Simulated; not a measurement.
# Charge state 0 of V_Sn in SnO2 (P4_2/mnm)

One charge state (0) of a vacancy in SnO2 (P4_2/mnm), run in a cell of 72 host atoms with 1 Sn taken out.

Program: an electronic-structure code. Level of theory: plane-wave PAW DFT, r2SCAN; relaxation and single points of a defect supercell. Results are calculated unless marked as measured.

**1. Starting point**

The cell holds 71 atoms: 23 Sn and 48 O. Cell: a = 9.516 Å, b = 9.516 Å, c = 9.602 Å, α = 90.0°, β = 90.0°, γ = 90.0°. It derives from SnO2 (space group P4_2/mnm). Nearest the centre at fractional (0.500, 0.500, 0.667): O70 at 2.06 Å, O18 at 2.06 Å, O45 at 2.07 Å, O28 at 2.07 Å, O51 at 2.07 Å, O34 at 2.07 Å, Sn62 at 3.20 Å, Sn56 at 3.20 Å.

Known beforehand: the electronic dielectric constant, (4.60, 4.60, 4.91), and the static one, (13.48, 13.48, 10.42), from a response run on this crystal (DFPT, PBEsol) at that run's own cell.

The cell's shortest repeat is 9.5 Å.

**2. Geometry, r2SCAN**

Each atom starts 0.05 Å or so off its site in a random direction: a symmetric start keeps its symmetry, and would miss off-centre moves and Jahn–Teller distortions. Forces are taken at one point at (¼, ¼, ¼).

A first try with fixed occupations did not converge (80 cycles in all, 63 s). This run has a Fermi–Dirac width of 0.01 eV.

Input file q0.relax_smeared/input.yaml:

```yaml
crystal:
  lattice:
    - [9.51550307, 0.0, 0.0]
    - [0.0, 9.51550307, 0.0]
    - [0.0, 0.0, 9.60204439]
  atoms:
    - { symbol: Sn, position: [0.25, 0.25, 0.16666667] }
    - { symbol: Sn, position: [0.0, 0.0, 0.0] }
    - { symbol: O, position: [0.09702862, 0.40297138, 0.16666667] }
    - { symbol: O, position: [0.40297138, 0.09702862, 0.16666667] }
    - { symbol: O, position: [0.15297138, 0.15297138, 0.0] }
    - { symbol: O, position: [0.34702862, 0.34702862, 0.0] }
    - { symbol: Sn, position: [0.25, 0.25, 0.5] }
    - { symbol: Sn, position: [0.0, 0.0, 0.33333333] }
    - { symbol: O, position: [0.09702862, 0.40297138, 0.5] }
    - { symbol: O, position: [0.40297138, 0.09702862, 0.5] }
    - { symbol: O, position: [0.15297138, 0.15297138, 0.33333333] }
    - { symbol: O, position: [0.34702862, 0.34702862, 0.33333333] }
    - { symbol: Sn, position: [0.25, 0.25, 0.83333333] }
    - { symbol: Sn, position: [0.0, 0.0, 0.66666667] }
    - { symbol: O, position: [0.09702862, 0.40297138, 0.83333333] }
    - { symbol: O, position: [0.40297138, 0.09702862, 0.83333333] }
    - { symbol: O, position: [0.15297138, 0.15297138, 0.66666667] }
    - { symbol: O, position: [0.34702862, 0.34702862, 0.66666667] }
    - { symbol: Sn, position: [0.25, 0.75, 0.16666667] }
    - { symbol: Sn, position: [0.0, 0.5, 0.0] }
    - { symbol: O, position: [0.09702862, 0.90297138, 0.16666667] }
    - { symbol: O, position: [0.40297138, 0.59702862, 0.16666667] }
    - { symbol: O, position: [0.15297138, 0.65297138, 0.0] }
    - { symbol: O, position: [0.34702862, 0.84702862, 0.0] }
    - { symbol: Sn, position: [0.25, 0.75, 0.5] }
    - { symbol: Sn, position: [0.0, 0.5, 0.33333333] }
    - { symbol: O, position: [0.09702862, 0.90297138, 0.5] }
    - { symbol: O, position: [0.40297138, 0.59702862, 0.5] }
    - { symbol: O, position: [0.15297138, 0.65297138, 0.33333333] }
    - { symbol: O, position: [0.34702862, 0.84702862, 0.33333333] }
    - { symbol: Sn, position: [0.25, 0.75, 0.83333333] }
    - { symbol: Sn, position: [0.0, 0.5, 0.66666667] }
    - { symbol: O, position: [0.09702862, 0.90297138, 0.83333333] }
    - { symbol: O, position: [0.40297138, 0.59702862, 0.83333333] }
    - { symbol: O, position: [0.15297138, 0.65297138, 0.66666667] }
    - { symbol: O, position: [0.34702862, 0.84702862, 0.66666667] }
    - { symbol: Sn, position: [0.75, 0.25, 0.16666667] }
    - { symbol: Sn, position: [0.5, 0.0, 0.0] }
    - { symbol: O, position: [0.59702862, 0.40297138, 0.16666667] }
    - { symbol: O, position: [0.90297138, 0.09702862, 0.16666667] }
    - { symbol: O, position: [0.65297138, 0.15297138, 0.0] }
    - { symbol: O, position: [0.84702862, 0.34702862, 0.0] }
    - { symbol: Sn, position: [0.75, 0.25, 0.5] }
    - { symbol: Sn, position: [0.5, 0.0, 0.33333333] }
    - { symbol: O, position: [0.59702862, 0.40297138, 0.5] }
    - { symbol: O, position: [0.90297138, 0.09702862, 0.5] }
    - { symbol: O, position: [0.65297138, 0.15297138, 0.33333333] }
    - { symbol: O, position: [0.84702862, 0.34702862, 0.33333333] }
    - { symbol: Sn, position: [0.75, 0.25, 0.83333333] }
    - { symbol: Sn, position: [0.5, 0.0, 0.66666667] }
    - { symbol: O, position: [0.59702862, 0.40297138, 0.83333333] }
    - { symbol: O, position: [0.90297138, 0.09702862, 0.83333333] }
    - { symbol: O, position: [0.65297138, 0.15297138, 0.66666667] }
    - { symbol: O, position: [0.84702862, 0.34702862, 0.66666667] }
    - { symbol: Sn, position: [0.75, 0.75, 0.16666667] }
    - { symbol: Sn, position: [0.5, 0.5, 0.0] }
    - { symbol: O, position: [0.59702862, 0.90297138, 0.16666667] }
    - { symbol: O, position: [0.90297138, 0.59702862, 0.16666667] }
    - { symbol: O, position: [0.65297138, 0.65297138, 0.0] }
    - { symbol: O, position: [0.84702862, 0.84702862, 0.0] }
    - { symbol: Sn, position: [0.75, 0.75, 0.5] }
    - { symbol: Sn, position: [0.5, 0.5, 0.33333333] }
    - { symbol: O, position: [0.59702862, 0.90297138, 0.5] }
    - { symbol: O, position: [0.90297138, 0.59702862, 0.5] }
    - { symbol: O, position: [0.65297138, 0.65297138, 0.33333333] }
    - { symbol: O, position: [0.84702862, 0.84702862, 0.33333333] }
    - { symbol: Sn, position: [0.75, 0.75, 0.83333333] }
    - { symbol: O, position: [0.59702862, 0.90297138, 0.83333333] }
    - { symbol: O, position: [0.90297138, 0.59702862, 0.83333333] }
    - { symbol: O, position: [0.65297138, 0.65297138, 0.66666667] }
    - { symbol: O, position: [0.84702862, 0.84702862, 0.66666667] }
  host:
    repeats: [2, 2, 3]
    atoms:
      - { symbol: Sn, position: [0.5, 0.5, 0.5] }
      - { symbol: Sn, position: [0.0, 0.0, 0.0] }
      - { symbol: O, position: [0.19405723, 0.80594277, 0.5] }
      - { symbol: O, position: [0.80594277, 0.19405723, 0.5] }
      - { symbol: O, position: [0.30594277, 0.30594277, 0.0] }
      - { symbol: O, position: [0.69405723, 0.69405723, 0.0] }
basis:
  ecutwfc: 500
  xc_grid: 2
hamiltonian:
  xc: r2scan
  pseudopotentials: { kind: paw, paw: { folder: soft_1 } }
kpoints:
  mp_grid: { grid: [1, 1, 1], shift: [0.25, 0.25, 0.25] }
scf:
  occupations: { method: fermi_dirac, width: 0.01 }
  max_iter: 80
output:
  forces: true
  charged_corrections:
    epsilon: [4.6, 4.6, 4.91]
    static_epsilon: [13.48, 13.48, 10.42]
    defect_position: [0.5, 0.5, 0.666667]
relax:
  f_tol: 0.02
  max_steps: 80
  random_displacement: { amplitude: 0.05, seed: 7230 }
checkpoint:
  write: "../q0.relax_smeared.run"
  compress: false
  write_wavefunctions: true
  write_every: 100000
```

Command:

```bash
> dft run input.yaml --threads 8 --pin off --max-ram 15073MiB --backend cpu --events-out ev --progress --plain --runs-dir out
```

Numbers of over 12 decimals in the logs are rounded to 6 here.

Output:

```text
[... repeated set-up lines and file paths are left out, and long positions are rounded to six places ...]
Engine: dft, aarch64-unknown-linux-gnu
Pseudopotentials: kind: paw
Pseudopotential: Sn, paw, valence charge 14, recommended cutoff 500 eV (meta_gga), soft_1/Sn.paw
Pseudopotential: O, paw, valence charge 6, recommended cutoff 500 eV (meta_gga), soft_1/O.paw
Functional definition: r2SCAN
  parameter k0 = 0.174
  parameter k1 = 0.065
  parameter a1 = 4.9479
  exchange = r2scan_x(k0 = k0, k1 = k1, a1 = a1)
  correlation = r2scan_c
Crystal: 71 atoms, lattice volume = 869.415 Å³
Basis set: ecut = 500 eV, 22119 PW (Γ), exchange–correlation on 144×144×144 points (8 copies of the dense FFT grid, shifted against one another)
Bands: 376, of which v1, the nominal top of the filled ones, is band 305 counted from 1 (304 counted from 0)
Symmetry: 1 space group operations
k-points: 1
Non-local potential: Sn, projectors of the file, l = 0: 2, l = 1: 2, l = 2: 2, l = 3: 1
Non-local potential: O, projectors of the file, l = 0: 2, l = 1: 2, l = 2: 1
PAW form: soft (Blöchl's): semilocal exchange-correlation on the pseudo side does not see the compensation charge
PAW frozen core: Sn, regenerated for the run's functional (the file was generated under x = pbe(κ = 0.804, μ = 0.219515), c = pbe(β = 0.066725))
PAW frozen core: O, regenerated for the run's functional (the file was generated under x = pbe(κ = 0.804, μ = 0.219515), c = pbe(β = 0.066725))
PAW one-centre angular grid: Sn, 590 points (default); XC on 160 Gauss nodes
PAW one-centre angular grid: O, 302 points (default); XC on 160 Gauss nodes
Initial density: superposition of atomic densities (chi_scale 0.1, normalization cell, long waves kept (reshape's long-wave potential 0.48 eV rms))
Initial wavefunctions: pseudopotential atomic-orbital guess
Functional: x = r2scan, c = r2scan; τ floored in thin density (d = 2e-4 eV/Å³)
SCF iter   1: F=—  HF=-166180.067629 eV  |F-HF|=—  |Δ(HF+E_count)|=         —  Δρ=8.79e-2  dr2=6.14e1  dr2_τ=6.21e0  ethr=3.10e-3  ⟨swp⟩=5.0  Hψ=1349  notcnv=0  defer=47
preconditioner: auto → Resta (q_TF=auto, 2.572 Å⁻¹)  ε∞=3.2  [insulator: Δε(μ)=0.054 eV  Ē_g=20.758 eV  σ=0.010 eV  W_gap=0.87  n_scr=250 (ndim 8)  ℏωp=31.1 eV  f_vac=0.004  D(μ)=24.62/eV (n_scr^D=170)  ε∞_Penn≈3.2]
SCF iter   2: F=—  HF=-166179.329136 eV  |F-HF|=—  |Δ(HF+E_count)|=   7.38e-1  Δρ=8.36e-2  dr2=8.33e1  dr2_τ=4.53e0  ethr=3.10e-3  ⟨swp⟩=2.0  Hψ=629  notcnv=0  defer=65
SCF iter   3: F=—  HF=-166183.646077 eV  |F-HF|=—  |Δ(HF+E_count)|=    4.32e0  Δρ=7.31e-2  dr2=5.97e1  dr2_τ=4.31e0  ethr=3.10e-3  ⟨swp⟩=3.0  Hψ=892  notcnv=0  defer=65
SCF iter   4: F=—  HF=-166184.335500 eV  |F-HF|=—  |Δ(HF+E_count)|=   6.89e-1  Δρ=8.19e-2  dr2=8.86e1  dr2_τ=4.23e0  ethr=3.10e-3  ⟨swp⟩=3.0  Hψ=745  notcnv=0  defer=65
SCF iter   5: F=—  HF=-166180.988078 eV  |F-HF|=—  |Δ(HF+E_count)|=    3.35e0  Δρ=6.61e-2  dr2=5.76e1  dr2_τ=2.16e0  ethr=3.10e-3  ⟨swp⟩=3.0  Hψ=468  notcnv=0  defer=65
SCF iter   6: F=—  HF=-166178.439374 eV  |F-HF|=—  |Δ(HF+E_count)|=    2.55e0  Δρ=5.94e-2  dr2=5.24e1  dr2_τ=2.03e0  ethr=3.10e-3  ⟨swp⟩=2.0  Hψ=438  notcnv=0  defer=65
SCF iter   7: F=—  HF=-166178.080232 eV  |F-HF|=—  |Δ(HF+E_count)|=   3.59e-1  Δρ=4.89e-2  dr2=2.57e1  dr2_τ=1.23e0  ethr=3.10e-3  ⟨swp⟩=2.0  Hψ=327  notcnv=0  defer=65
SCF iter   8: F=—  HF=-166176.853075 eV  |F-HF|=—  |Δ(HF+E_count)|=    1.23e0  Δρ=5.29e-2  dr2=4.30e1  dr2_τ=1.68e0  ethr=3.10e-3  ⟨swp⟩=2.0  Hψ=348  notcnv=0  defer=65
SCF iter   9: F=—  HF=-166179.313522 eV  |F-HF|=—  |Δ(HF+E_count)|=    2.46e0  Δρ=7.41e-2  dr2=7.92e1  dr2_τ=2.92e0  ethr=3.10e-3  ⟨swp⟩=3.0  Hψ=583  notcnv=0  defer=65
SCF iter  10: F=—  HF=-166176.557312 eV  |F-HF|=—  |Δ(HF+E_count)|=    2.76e0  Δρ=3.79e-2  dr2=2.05e1  dr2_τ=7.35e-1  ethr=3.10e-3  ⟨swp⟩=2.0  Hψ=371  notcnv=0  defer=65
SCF iter  11: F=—  HF=-166176.465260 eV  |F-HF|=—  |Δ(HF+E_count)|=   9.21e-2  Δρ=5.09e-2  dr2=4.06e1  dr2_τ=1.33e0  ethr=3.10e-3  ⟨swp⟩=2.0  Hψ=434  notcnv=0  defer=65
SCF iter  12: F=—  HF=-166177.092157 eV  |F-HF|=—  |Δ(HF+E_count)|=   6.27e-1  Δρ=4.38e-2  dr2=2.44e1  dr2_τ=1.00e0  ethr=3.10e-3  ⟨swp⟩=2.0  Hψ=319  notcnv=0  defer=65
SCF iter  13: F=—  HF=-166175.887997 eV  |F-HF|=—  |Δ(HF+E_count)|=    1.20e0  Δρ=2.74e-2  dr2=1.16e1  dr2_τ=2.48e-1  ethr=3.10e-3  ⟨swp⟩=2.0  Hψ=434  notcnv=0  defer=65
SCF iter  14: F=—  HF=-166175.668716 eV  |F-HF|=—  |Δ(HF+E_count)|=   2.19e-1  Δρ=2.24e-2  dr2=5.57e0  dr2_τ=3.09e-1  ethr=1.89e-3  ⟨swp⟩=2.0  Hψ=314  notcnv=0  defer=65
SCF iter  15: F=—  HF=-166175.572179 eV  |F-HF|=—  |Δ(HF+E_count)|=   9.65e-2  Δρ=2.14e-2  dr2=6.63e0  dr2_τ=2.18e-1  ethr=9.14e-4  ⟨swp⟩=2.0  Hψ=312  notcnv=0  defer=65
SCF iter  16: F=—  HF=-166175.574221 eV  |F-HF|=—  |Δ(HF+E_count)|=   2.04e-3  Δρ=1.81e-2  dr2=4.25e0  dr2_τ=1.86e-1  ethr=9.14e-4  ⟨swp⟩=2.0  Hψ=312  notcnv=0  defer=65
SCF iter  17: F=—  HF=-166175.507235 eV  |F-HF|=—  |Δ(HF+E_count)|=   6.70e-2  Δρ=1.36e-2  dr2=2.50e0  dr2_τ=4.56e-2  ethr=6.96e-4  ⟨swp⟩=1.0  Hψ=433  notcnv=0  defer=65
SCF iter  18: F=—  HF=-166175.466231 eV  |F-HF|=—  |Δ(HF+E_count)|=   4.10e-2  Δρ=9.66e-3  dr2=1.12e0  dr2_τ=3.21e-2  ethr=4.10e-4  ⟨swp⟩=2.0  Hψ=312  notcnv=0  defer=65
SCF iter  19: F=—  HF=-166175.458772 eV  |F-HF|=—  |Δ(HF+E_count)|=   7.46e-3  Δρ=7.31e-3  dr2=7.48e-1  dr2_τ=2.88e-2  ethr=1.83e-4  ⟨swp⟩=2.0  Hψ=312  notcnv=0  defer=65
SCF iter  20: F=—  HF=-166175.447843 eV  |F-HF|=—  |Δ(HF+E_count)|=   1.09e-2  Δρ=3.86e-3  dr2=1.88e-1  dr2_τ=6.49e-3  ethr=1.23e-4  ⟨swp⟩=1.0  Hψ=311  notcnv=0  defer=65
SCF iter  21: F=—  HF=-166175.443640 eV  |F-HF|=—  |Δ(HF+E_count)|=   4.20e-3  Δρ=1.91e-3  dr2=3.01e-2  dr2_τ=1.79e-3  ethr=3.09e-5  ⟨swp⟩=2.0  Hψ=312  notcnv=0  defer=65
SCF iter  22: F=—  HF=-166175.444359 eV  |F-HF|=—  |Δ(HF+E_count)|=   7.19e-4  Δρ=2.58e-3  dr2=8.15e-2  dr2_τ=4.19e-3  ethr=4.93e-6  ⟨swp⟩=2.0  Hψ=322  notcnv=0  defer=65  recentre
SCF iter  23: F=—  HF=-166175.443817 eV  |F-HF|=—  |Δ(HF+E_count)|=   5.42e-4  Δρ=2.55e-3  dr2=8.49e-2  dr2_τ=3.45e-3  ethr=4.93e-6  ⟨swp⟩=2.0  Hψ=312  notcnv=0  defer=65
SCF iter  24: F=—  HF=-166175.442850 eV  |F-HF|=—  |Δ(HF+E_count)|=   9.67e-4  Δρ=1.09e-3  dr2=1.35e-2  dr2_τ=5.50e-4  ethr=4.93e-6  ⟨swp⟩=2.0  Hψ=312  notcnv=0  defer=65
SCF iter  25: F=—  HF=-166175.442661 eV  |F-HF|=—  |Δ(HF+E_count)|=   1.90e-4  Δρ=5.40e-4  dr2=2.38e-3  dr2_τ=1.18e-4  ethr=2.22e-6  ⟨swp⟩=1.0  Hψ=311  notcnv=0  defer=65
SCF iter  26: F=—  HF=-166175.443851 eV  |F-HF|=—  |Δ(HF+E_count)|=   1.19e-3  Δρ=6.38e-4  dr2=4.52e-3  dr2_τ=2.12e-4  ethr=3.90e-7  ⟨swp⟩=2.0  Hψ=385  notcnv=0  defer=65
[...]
relax step   1: F+E_penalty+E_count = -166175.44382118 eV  Δ(F+E_penalty+E_count) = +0.000e0 eV  max|allowed force component| = 2.032e0 eV/Å  Δτ_max = 0.0000 Å  (33 SCF iters, dr2 threshold 1.00e-5 eV, accepted)
[... the SCF cycles and remarks between the steps are left out from here to the last step ...]
relax step   2: F+E_penalty+E_count = -166177.10596671 eV  Δ(F+E_penalty+E_count) = -1.662e0 eV  max|allowed force component| = 8.449e-1 eV/Å  Δτ_max = 0.1076 Å  (12 SCF iters, dr2 threshold 1.00e-4 eV, accepted)
relax step   3: F+E_penalty+E_count = -166177.40128389 eV  Δ(F+E_penalty+E_count) = -2.953e-1 eV  max|allowed force component| = 1.556e-1 eV/Å  Δτ_max = 0.0706 Å  (13 SCF iters, dr2 threshold 4.46e-5 eV, accepted)
relax step   4: F+E_penalty+E_count = -166177.40918680 eV  Δ(F+E_penalty+E_count) = -7.903e-3 eV  max|allowed force component| = 4.091e-2 eV/Å  Δτ_max = 0.0134 Å  (12 SCF iters, dr2 threshold 1.51e-6 eV, accepted)
relax step   5: F+E_penalty+E_count = -166177.40655694 eV  Δ(F+E_penalty+E_count) = +2.630e-3 eV  max|allowed force component| = 5.232e-2 eV/Å  Δτ_max = 0.0405 Å  (13 SCF iters, rejected (line search))
relax step   6: F+E_penalty+E_count = -166177.40943407 eV  Δ(F+E_penalty+E_count) = -2.473e-4 eV  max|allowed force component| = 3.006e-2 eV/Å  Δτ_max = 0.0174 Å  (12 SCF iters, accepted)
SCF iter   1: F=—  HF=-166177.407683 eV  |F-HF|=—  |Δ(HF+E_count)|=         —  Δρ=6.43e-4  dr2=3.14e-3  dr2_τ=1.76e-2  ethr=3.74e-6  ⟨swp⟩=5.0  Hψ=807  notcnv=0  defer=65
SCF iter   2: F=—  HF=-166177.409337 eV  |F-HF|=—  |Δ(HF+E_count)|=   1.65e-3  Δρ=3.85e-4  dr2=7.84e-4  dr2_τ=6.27e-5  ethr=5.15e-7  ⟨swp⟩=2.0  Hψ=737  notcnv=0  defer=65
SCF iter   3: F=—  HF=-166177.409263 eV  |F-HF|=—  |Δ(HF+E_count)|=   7.48e-5  Δρ=3.43e-4  dr2=7.15e-4  dr2_τ=1.68e-5  ethr=1.29e-7  ⟨swp⟩=2.0  Hψ=597  notcnv=0  defer=65
SCF iter   4: F=—  HF=-166177.409234 eV  |F-HF|=—  |Δ(HF+E_count)|=   2.82e-5  Δρ=1.63e-4  dr2=2.72e-4  dr2_τ=7.18e-6  ethr=1.17e-7  ⟨swp⟩=1.0  Hψ=311  notcnv=0  defer=65
SCF iter   5: F=—  HF=-166177.409215 eV  |F-HF|=—  |Δ(HF+E_count)|=   1.89e-5  Δρ=1.02e-4  dr2=1.14e-4  dr2_τ=1.82e-6  ethr=4.45e-8  ⟨swp⟩=1.0  Hψ=311  notcnv=0  defer=65
SCF iter   6: F=—  HF=-166177.409211 eV  |F-HF|=—  |Δ(HF+E_count)|=   4.88e-6  Δρ=6.95e-5  dr2=4.13e-5  dr2_τ=1.06e-6  ethr=1.86e-8  ⟨swp⟩=1.0  Hψ=311  notcnv=0  defer=65
SCF iter   7: F=—  HF=-166177.410291 eV  |F-HF|=—  |Δ(HF+E_count)|=   1.08e-3  Δρ=2.77e-5  dr2=7.15e-6  dr2_τ=1.87e-7  ethr=6.77e-9  ⟨swp⟩=1.0  Hψ=311  notcnv=0  defer=65
SCF iter   8: F=—  HF=-166177.410291 eV  |F-HF|=—  |Δ(HF+E_count)|=   1.77e-7  Δρ=1.39e-5  dr2=2.11e-6  dr2_τ=4.60e-8  ethr=1.17e-9  ⟨swp⟩=1.0  Hψ=311  notcnv=0  defer=65
SCF iter   9: F=—  HF=-166177.410291 eV  |F-HF|=—  |Δ(HF+E_count)|=   1.04e-8  Δρ=9.50e-6  dr2=7.92e-7  dr2_τ=3.21e-8  ethr=3.46e-10  ⟨swp⟩=2.0  Hψ=313  notcnv=0  defer=65
SCF iter  10: F=—  HF=-166177.410291 eV  |F-HF|=—  |Δ(HF+E_count)|=   4.46e-8  Δρ=4.49e-6  dr2=2.37e-7  dr2_τ=4.79e-9  ethr=1.30e-10  ⟨swp⟩=2.0  Hψ=316  notcnv=0  defer=65
SCF iter  11: F=-166177.410290 eV  HF=-166177.410291 eV  |F-HF|=7.42e-8  |Δ(HF+E_count)|=   1.39e-8  Δρ=3.03e-6  dr2=9.43e-8  dr2_τ=2.10e-9  ethr=1.64e-11  ⟨swp⟩=4.0  Hψ=1084  notcnv=0
SCF 7 converged in 11 iterations: F = -166177.410290 eV  dr2 = 9.43e-8
relax step   7: F+E_penalty+E_count = -166177.41029045 eV  Δ(F+E_penalty+E_count) = -8.564e-4 eV  max|allowed force component| = 6.076e-3 eV/Å  Δτ_max = 0.0087 Å  (11 SCF iters, accepted)
NSCF: frozen V_eff on 1 k-points
the band table was solved once a step of the walk had ended and its energy, with any forces and stress, was formed, with the checks that follow a solve (1551 applications of the Hamiltonian). They found nothing against the state; [...]
iter 1 solved again at ethr=1.53e-11 eV; its pass at ethr=3.10e-3 eV (dr2=9.34e-8 eV) is discarded
SCF iter   1: F=—  HF=-166177.410291 eV  |F-HF|=—  |Δ(HF+E_count)|=         —  Δρ=3.03e-6  dr2=9.42e-8  dr2_τ=2.10e-9  ethr=1.53e-11  ⟨swp⟩=1.0  Hψ=1045  notcnv=0
SCF iter   2: F=-166177.410290 eV  HF=-166177.410291 eV  |F-HF|=5.03e-8  |Δ(HF+E_count)|=   3.32e-9  Δρ=3.12e-6  dr2=6.56e-8  dr2_τ=2.59e-9  ethr=1.53e-11  ⟨swp⟩=3.0  Hψ=832  notcnv=0
SCF 8 converged in 2 iterations: F = -166177.410290 eV  dr2 = 6.56e-8
NSCF: frozen V_eff on 1 k-points
the band table was solved once a step of the walk had ended and its energy, with any forces and stress, was formed, with the checks that follow a solve (1213 applications of the Hamiltonian). They found nothing against the state; [...]
SCF converged after 2 iterations
Free energy (F): -166177.410290 eV
Harris-Foulkes:  -166177.410291 eV  (|F-HF|=5.03e-8)
Internal energy: -166177.389644 eV  (E = F + TS)
E sigma→0 (E₀):  -166177.399967 eV
Entropy (-TS):   -0.020646 eV (-0.291 meV/atom)
Fermi energy:    8.149755 eV
--- Per-component energies (eV) ---
  E_band       = -2150.617814
  E_kinetic    = 12065.478395
  E_local      = -39079.710138  (includes V_loc(G=0)·N_el)
  E_nonlocal   = 5831.576302
  E_hartree    = 17708.796718
  E_xc         = -6030.788022
  E_vxc        = -6816.356315  (∫ρ·V_xc dr)
  E_paw        = -109115.605382  (= ΣΔE_a)
  E_vpaw       = -9999.290401  (= ΣTr[D̂ρ^β])
  E_aug_tail   = 0.014739  (compensation charges beyond the density's cutoff)
  E_vtau       = 430.076566  (kinetic-family band-sum trace: ∫τ·v_τ [+ j·A + Jᵃ·Aᵃ] dr)
  E_ewald      = -47572.531469
  E_core_change = 15.379213  (= ΣΔE_core)
  E_smearing   = -0.020646  (= −TS)
  E_closure    = 0.000000  (closes the sum)
  Σ components = -166177.410290   (vs F -166177.410290, Δ=0.00e0)
--- Forces (eV/Å), atoms counted from 1 ---
  atom   1  Sn    -0.00104144    -0.00014306     0.00403165
  atom   2  Sn     0.00049427    -0.00551051     0.00383315
  [... 15 atoms left out ...]
  atom  18  O      0.00480102    -0.00216337     0.00088882
  [... 9 atoms left out ...]
  atom  28  O      0.00036967     0.00201618     0.00060956
  [... 5 atoms left out ...]
  atom  34  O     -0.00323220    -0.00049765     0.00210040
  atom  35  O      0.00271965    -0.00052128     0.00183659
  [... 9 atoms left out ...]
  atom  45  O     -0.00063489    -0.00018468    -0.00388678
  [... 5 atoms left out ...]
  atom  51  O     -0.00554110    -0.00111389     0.00062340
  [... 1 atom left out ...]
  atom  53  O      0.00188655    -0.00152950     0.00095280
  [... 2 atoms left out ...]
  atom  56  Sn     0.00536416     0.00449829    -0.00186129
  [... 5 atoms left out ...]
  atom  62  Sn    -0.00222602    -0.00088962     0.00129465
  [... 7 atoms left out ...]
  atom  70  O     -0.00231350    -0.00081047     0.00022430
  [... 1 atom left out ...]
  max |Σ_I F_I| component: 4.97e-4 eV/Å
--- Band table (eV) ---
  k-point 0: bands = ["-13.3161", "-13.2825", "-13.2151", "-13.1788", [... 368 left out ...] "20.3482", "20.3808", "20.4634", "20.5173"]
--- Relaxed structure (7 steps of the walk, 6 accepted, 0 SCFs on fresh bases) ---
  F+E_penalty+E_count = -166177.41029045 eV   max|allowed force component| = 6.076e-3 eV/Å
  atoms:
    - { symbol: Sn, position: [0.249478, 0.249352, 0.167228] }
    - { symbol: Sn, position: [0.000620, 0.000504, -4.622858188986466e-5] }
    [... 15 atoms left out ...]
    - { symbol: O, position: [0.347264, 0.347360, 0.666641] }
    [... 9 atoms left out ...]
    - { symbol: O, position: [0.400820, 0.604727, 0.487880] }
    [... 5 atoms left out ...]
    - { symbol: O, position: [0.396129, 0.599987, 0.845754] }
    - { symbol: O, position: [0.149725, 0.656150, 0.666666] }
    [... 9 atoms left out ...]
    - { symbol: O, position: [0.604941, 0.400835, 0.488011] }
    [... 5 atoms left out ...]
    - { symbol: O, position: [0.600253, 0.396045, 0.845812] }
    [... 1 atom left out ...]
    - { symbol: O, position: [0.656170, 0.149703, 0.666682] }
    [... 2 atoms left out ...]
    - { symbol: Sn, position: [0.500565, 0.500440, -0.002972] }
    [... 5 atoms left out ...]
    - { symbol: Sn, position: [0.500381, 0.500199, 0.336694] }
    [... 7 atoms left out ...]
    - { symbol: O, position: [0.653575, 0.653411, 0.667036] }
    [... 1 atom left out ...]
```

It took 2.2 min on 8 threads of Arm Neoverse V2, shared host; peak memory 2.8 GiB; 17 min of CPU time.

[end of part 1 of 2]

[Logs are printed without paths, hosts, clocks, repeated set-up lines and the standing remarks that a program may print on its own settings, such as how far it seeks lower states.]

[Hosts, paths, dates, database ids (printed as entryN), source tags and the programs' standing remarks are cut or masked in the printed files.]

[A defect's name tells the site on which it was built; relaxed atoms can leave that site.]

[For some hosts the program warned that the k-mesh of the response run may be too coarse for force constants and the static dielectric constant; such warnings are not shown here.]
